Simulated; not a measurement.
# Charge state +2 of B_i (void) in SiO2 (P3_121), part 2 of 2

One charge state (+2) of a interstitial in SiO2 (P3_121), run in a cell of 72 host atoms with 1 B put in.

Plane-wave PAW DFT, r2SCAN; relaxation and single points of a defect supercell at fixed charge in a uniform background.

So far. Step 2 (Geometry, r2SCAN): Among the atoms that came to bonding distance: O6–B73 1.42 Å (from 2.26); O54–B73 1.43 Å (from 2.26).

## (3) Single point on the relaxed structure

Level of this step: plane-wave PAW DFT, r2SCAN; single point of a charged defect supercell on the structure relaxed with r2SCAN; PAW set soft_1.

Defect states can disperse in a cell of this size, so the energy is taken again at a 2×2×2 shifted mesh, on the relaxed structure. This run also reports how far each state near the gap is spread, and the spin density at the nuclei.

The sampling is now a 2×2×2 shifted mesh.

Input file qp2_M1.point/input.yaml:

```yaml
crystal:
  checkpoint: "../qp2_M1.relax.run"
  host: checkpoint
total_charge: 2
basis:
  ecutwfc: 500
  xc_grid: 2
hamiltonian:
  xc: r2scan
  pseudopotentials: { kind: paw, paw: { folder: soft_1 } }
kpoints:
  mp_grid: { grid: [2, 2, 2], shift: [0.5, 0.5, 0.5] }
magnetization:
  spin_polarized: true
  initial_magnetization: 1
  spin_locking: { lock_magnetization: hard }
scf:
  occupations: { method: fermi_dirac, width: 0.01 }
  max_iter: 80
output:
  forces: true
  eigenvalues: true
  charged_corrections:
    epsilon: [2.49, 2.49, 2.52]
    static_epsilon: [4.64, 4.64, 4.86]
    defect_position: [1.0, 0.173454, 0.083333]
  eigenstates: { localisation: true }
  populations: true
  efg: {}
checkpoint:
  read: "../qp2_M1.relax.run"
  write: "../qp2_M1.point.run"
  compress: false
  write_wavefunctions: false
  write_every: 100000
```

Run with:

```bash
dft run input.yaml --threads 4 --pin off --max-ram 15073MiB --backend cpu --events-out ev --progress --plain --runs-dir out
```

Numbers of over 12 decimals in the logs are rounded to 6 here.

The program printed:

```text
[...]
crystal.checkpoint: the structure is that of <dir>, a `relax` run, at its step 12: its result, under r2scan at a charge of 2 e; 73 atoms read, 0 with a starting moment; crystal.structure_sha256 for this input is
[...]
Crystal: 73 atoms, lattice volume = 908.797 Å³
Basis set: ecut = 500 eV, 23025 PW (Γ), exchange–correlation on 144×144×160 points (8 copies of the dense FFT grid, shifted against one another)
Bands: 266, of which v1, the nominal top of the filled ones, is band 193 counted from 1 (192 counted from 0)
Symmetry: 1 space group operations
[...]
k-points: 4 of 8 (time reversal used)
[...]
Stability of the state it starts from, as read at its close in the collinear treatment: not read, because the mixer in use, unlike msr1, does not test its closes by its own steps (another_mixer); its run was given moments
Starting moments: Σ|m| = 1 μB on 73 of 73 sites; this step starts from the density that it was given
[...]
SCF iter   5: F=-42884.450058 eV  HF=-42884.450058 eV  |F-HF|=5.88e-9  |Δ(HF+E_count)|=   6.33e-8  Δρ=1.62e-6 (↑1.62e-6 ↓1.54e-6)  dr2=7.81e-8  dr2_τ=7.00e-10  dr2_m=8.43e-10  M=1.000 μB ∫|m|=1.067 μB  ethr=2.60e-11  ⟨swp⟩=8.2  Hψ=9324  notcnv=0
SCF 1 converged in 5 iterations: F = -42884.450058 eV  dr2 = 7.81e-8
[...]
this state was not tested for a lower state beside it, because the mixer in use, unlike msr1, does not test its closes by its own steps (another_mixer; see scf.mixing.algorithm and scf.lower_state_search)
SCF converged after 5 iterations
Magnetization: 1.0000 μB (193.0000 up, 192.0000 down)
Absolute magnetization: 1.0673 μB (∫|ρ↑−ρ↓|, with the PAW one-centre terms)
[...]
Per-site moments (μB) at R_I (Å): [(-0.00044249, 0.659530), (-3.0998894215337055e-5, 0.652868), (0.000296658, 0.663565), [... 70 left out ...]
Free energy (F): -42884.450058 eV
[...]
Internal energy: -42884.450058 eV  (E = F + TS)
E sigma→0 (E₀):  -42884.450058 eV
Fermi energy:    5.306356 (↑ 5.306356, ↓ 4.804940) eV
[...]
--- Forces (eV/Å), atoms counted from 1 ---
  atom   1  Si     0.00038738    -0.00556427     0.00072870
  atom   2  Si    -0.00342409    -0.00831419     0.00411068
  [... 3 atoms left out ...]
  atom   6  O      0.00356982     0.00193926    -0.00444400
  atom   7  O     -0.00376920     0.00465581    -0.00871632
  [... 3 atoms left out ...]
  atom  11  Si    -0.00134091    -0.00559232    -0.00989136
  [... 1 atom left out ...]
  atom  13  O      0.00305218     0.00046665     0.00541762
  [... 25 atoms left out ...]
  atom  39  Si     0.00032304    -0.00623027     0.00767498
  [... 4 atoms left out ...]
  atom  44  O      0.00603346     0.00839928     0.00068220
  [... 9 atoms left out ...]
  atom  54  O      0.00205388    -0.00139435     0.00555387
  [... 4 atoms left out ...]
  atom  59  O      0.00043854     0.00176150    -0.00302489
  [... 13 atoms left out ...]
  atom  73  B      0.00389195    -0.00021064     0.00108031
  max |Σ_I F_I| component: 1.76e-3 eV/Å
--- PAW observables at the nuclei: V_zz in 10²¹ V/m², potentials from the cell's mean, atoms counted from 1 ---
  atom   1  Si V_zz =    +2.235825   η = 0.6354   by run symmetry: allowed
            electrostatic potential = -1353.739074 V   contact ρ = 12844.963941 e/Å³   contact ρ_s (e/Å³): all electrons -0.018306, valence -0.017582
  [... 8 lines on atoms farther from the defect left out ...]
  atom   6  O  V_zz =   -10.614711   η = 0.1182   by run symmetry: allowed
[...]
atom   7  O  V_zz =    +9.068482   η = 0.2427   by run symmetry: allowed
[...]
atom  11  Si V_zz =    +7.134149   η = 0.2012   by run symmetry: allowed
[...]
atom  13  O  V_zz =    +9.439919   η = 0.2726   by run symmetry: allowed
[...]
atom  39  Si V_zz =    +2.276888   η = 0.6071   by run symmetry: allowed
[...]
atom  44  O  V_zz =    +9.434556   η = 0.2786   by run symmetry: allowed
[...]
atom  54  O  V_zz =   -10.677992   η = 0.1172   by run symmetry: allowed
[...]
atom  59  O  V_zz =    +9.076002   η = 0.2296   by run symmetry: allowed
[...]
atom  73  B  V_zz =    +3.723700   η = 0.3680   by run symmetry: allowed
[...]
F Makov-Payne    = n/a  (the rows are of the electrons' constant alone; dft place-levels tells what screens the charge)
[...]
--- Band table (eV; the first three rows and the last of 8) ---
[...]
[... further k-points left out ...]
--- Löwdin populations: 73 sites ---
  site symbol       q [e]    m [muB]
     0     Si      2.1972     0.0006
     1     Si      2.1785    -0.0020
  [... 3 atoms left out ...]
     5      O      6.5400     0.0387
     6      O      6.7786     0.0147
  [... 3 atoms left out ...]
    10     Si      2.1786    -0.0018
  [... 1 atom left out ...]
    12      O      6.7602     0.0145
  [... 25 atoms left out ...]
    38     Si      2.1973     0.0006
  [... 4 atoms left out ...]
    43      O      6.7597     0.0159
  [... 9 atoms left out ...]
    53      O      6.5416     0.0399
  [... 4 atoms left out ...]
    58      O      6.7782     0.0162
  [... 13 atoms left out ...]
    72      B      2.5068     0.8225
  spilling = 0.013497 (of n_electrons = 385.000000)
```

The job ended after 4.1 min (4 threads of Arm Neoverse V2, shared host; peak memory 6.2 GiB; 15 min of CPU time).

In the SCF lines HF is the Harris–Foulkes energy and dr2 the Hartree energy of the density residual, in eV; the loop may stop once dr2 is under the threshold and the program's other checks hold. Hψ counts applications of the Hamiltonian.

Under r2SCAN at a 2×2×2 shifted mesh the largest force component on this structure is 0.01 eV/Å.

From eigenstates.tsv, first k-point; energies on the run's zero. The participation number counts the atoms that a state is spread over, of 73; bands count from 0.

```tsv
spin	band	energy (eV)	occupation	participation	largest share on	share
down	186	2.075	1.00	29.2	O9	0.08
down	187	2.115	1.00	28.4	O69	0.09
down	188	2.190	1.00	18.3	O32	0.13
down	189	2.213	1.00	23.1	O63	0.09
down	190	2.294	1.00	23.8	O71	0.08
down	191	2.316	1.00	22.9	O24	0.08
down	192	7.325	0.00	3.2	B73	0.55
down	193	7.936	0.00	3.1	B73	0.56
down	194	9.392	0.00	38.7	B73	0.08
down	195	9.835	0.00	36.0	Si21	0.06
down	196	10.088	0.00	40.6	Si2	0.07
up	187	2.112	1.00	28.0	O69	0.09
up	188	2.188	1.00	18.1	O32	0.13
up	189	2.212	1.00	23.0	O63	0.09
up	190	2.293	1.00	23.6	O71	0.08
up	191	2.315	1.00	22.9	O24	0.08
up	192	3.850	1.00	2.7	B73	0.59
up	193	6.763	0.00	2.7	B73	0.60
up	194	9.217	0.00	35.1	O54	0.06
up	195	9.766	0.00	37.1	Si21	0.06
up	196	10.064	0.00	40.7	Si2	0.07
up	197	10.331	0.00	56.9	Si37	0.03
```

Under r2SCAN at the first k-point of a 2×2×2 shifted mesh, the highest filled state is spin up, spread over 3 of 73 atoms, and the lowest empty one, 2.91 eV above it, is spin up, spread over 3 of 73 atoms.

Löwdin populations of the atoms near the centre, and their excess over far atoms of the same element, which can also hold differences between inequivalent host sites (the log counts sites from 0):

```tsv
atom	distance from the centre (Å)	electrons	excess
B73	0.68	2.507	-
O6	1.84	6.540	-0.243
O54	1.84	6.542	-0.241
O7	2.41	6.779	-0.004
O59	2.41	6.778	-0.004
O13	2.47	6.760	-0.022
O44	2.49	6.760	-0.023
Si39	2.66	2.197	0.011
```

The largest moments in the atoms' spheres: B73 0.21, O54 0.04, O6 0.04, O59 0.02, O44 0.02, O7 0.02 μB.

Contact couplings A = (2/3) μ0 ge μB gN μN ρs / (2S h), for each element's most abundant magnetic isotope:

```tsv
atom	isotope	distance from the centre (Å)	contact spin density (e/Å³)	A (MHz)
B73	11B	0.68	4.46	947.4
O6	17O	1.84	0.609	-54.8
O54	17O	1.84	0.588	-52.8
O59	17O	2.41	0.280	-25.2
O7	17O	2.41	0.258	-23.2
O44	17O	2.49	0.106	-9.5
O13	17O	2.47	0.101	-9.1
O43	17O	2.75	0.0424	-3.8
O5	17O	2.77	0.0313	-2.8
Si39	29Si	2.66	-0.0210	2.8
```

## (4) Outcome

```yaml
charge: +2
total_moment: 1.00 μB, locked in the input
energy_gained_in_the_first_finished_relaxation_of_this_state_as_set_up: 6.88 eV, from the start as set up
largest_displacement_from_the_places_given_at_the_start: 0.68 Å
neighbours_of_b73: O 1.42, O 1.43, O 2.58, O 2.62, Si 2.62, Si 2.64, O 2.68, O 2.68 Å
highest_filled_state_at_the_first_k_point: spin up, spread over 3 of 73 atoms
lowest_empty_state_at_the_first_k_point: 2.91 eV above it, spin up, spread over 3 of 73 atoms
largest_contact_hyperfine_coupling: 947 MHz (11B, B73)
```

What this shows: At charge +2 the cell relaxes by 6.88 eV from its start (a figure that depends in part on that start) in its first finished relaxation; after the last one (r2SCAN) atoms stand up to 0.68 Å from the places given at the start; at the first k-point the highest filled state is spread over 3 of 73 atoms and the lowest empty one lies 2.91 eV above it. The energy fell by 6.876 eV from the randomly displaced start; against the sites as typed, B73 ends farthest off, by 0.68 Å, once the mean shift is taken out. B73 ends 0.68 Å from where it was put, so the defect's name tells the start alone. Keep in mind: r2SCAN makes the gap too small and tends to spread out bound carriers.

[Logs are printed without paths, hosts, clocks, repeated set-up lines and the standing remarks that a program may print on its own settings, such as how far it seeks lower states.]

[Hosts, paths, dates, database ids (printed as entryN), source tags and the programs' standing remarks are cut or masked in the printed files.]

[A defect's name tells the site on which it was built; relaxed atoms can leave that site.]

[For some hosts the program warned that the k-mesh of the response run may be too coarse for force constants and the static dielectric constant; such warnings are not shown here.]
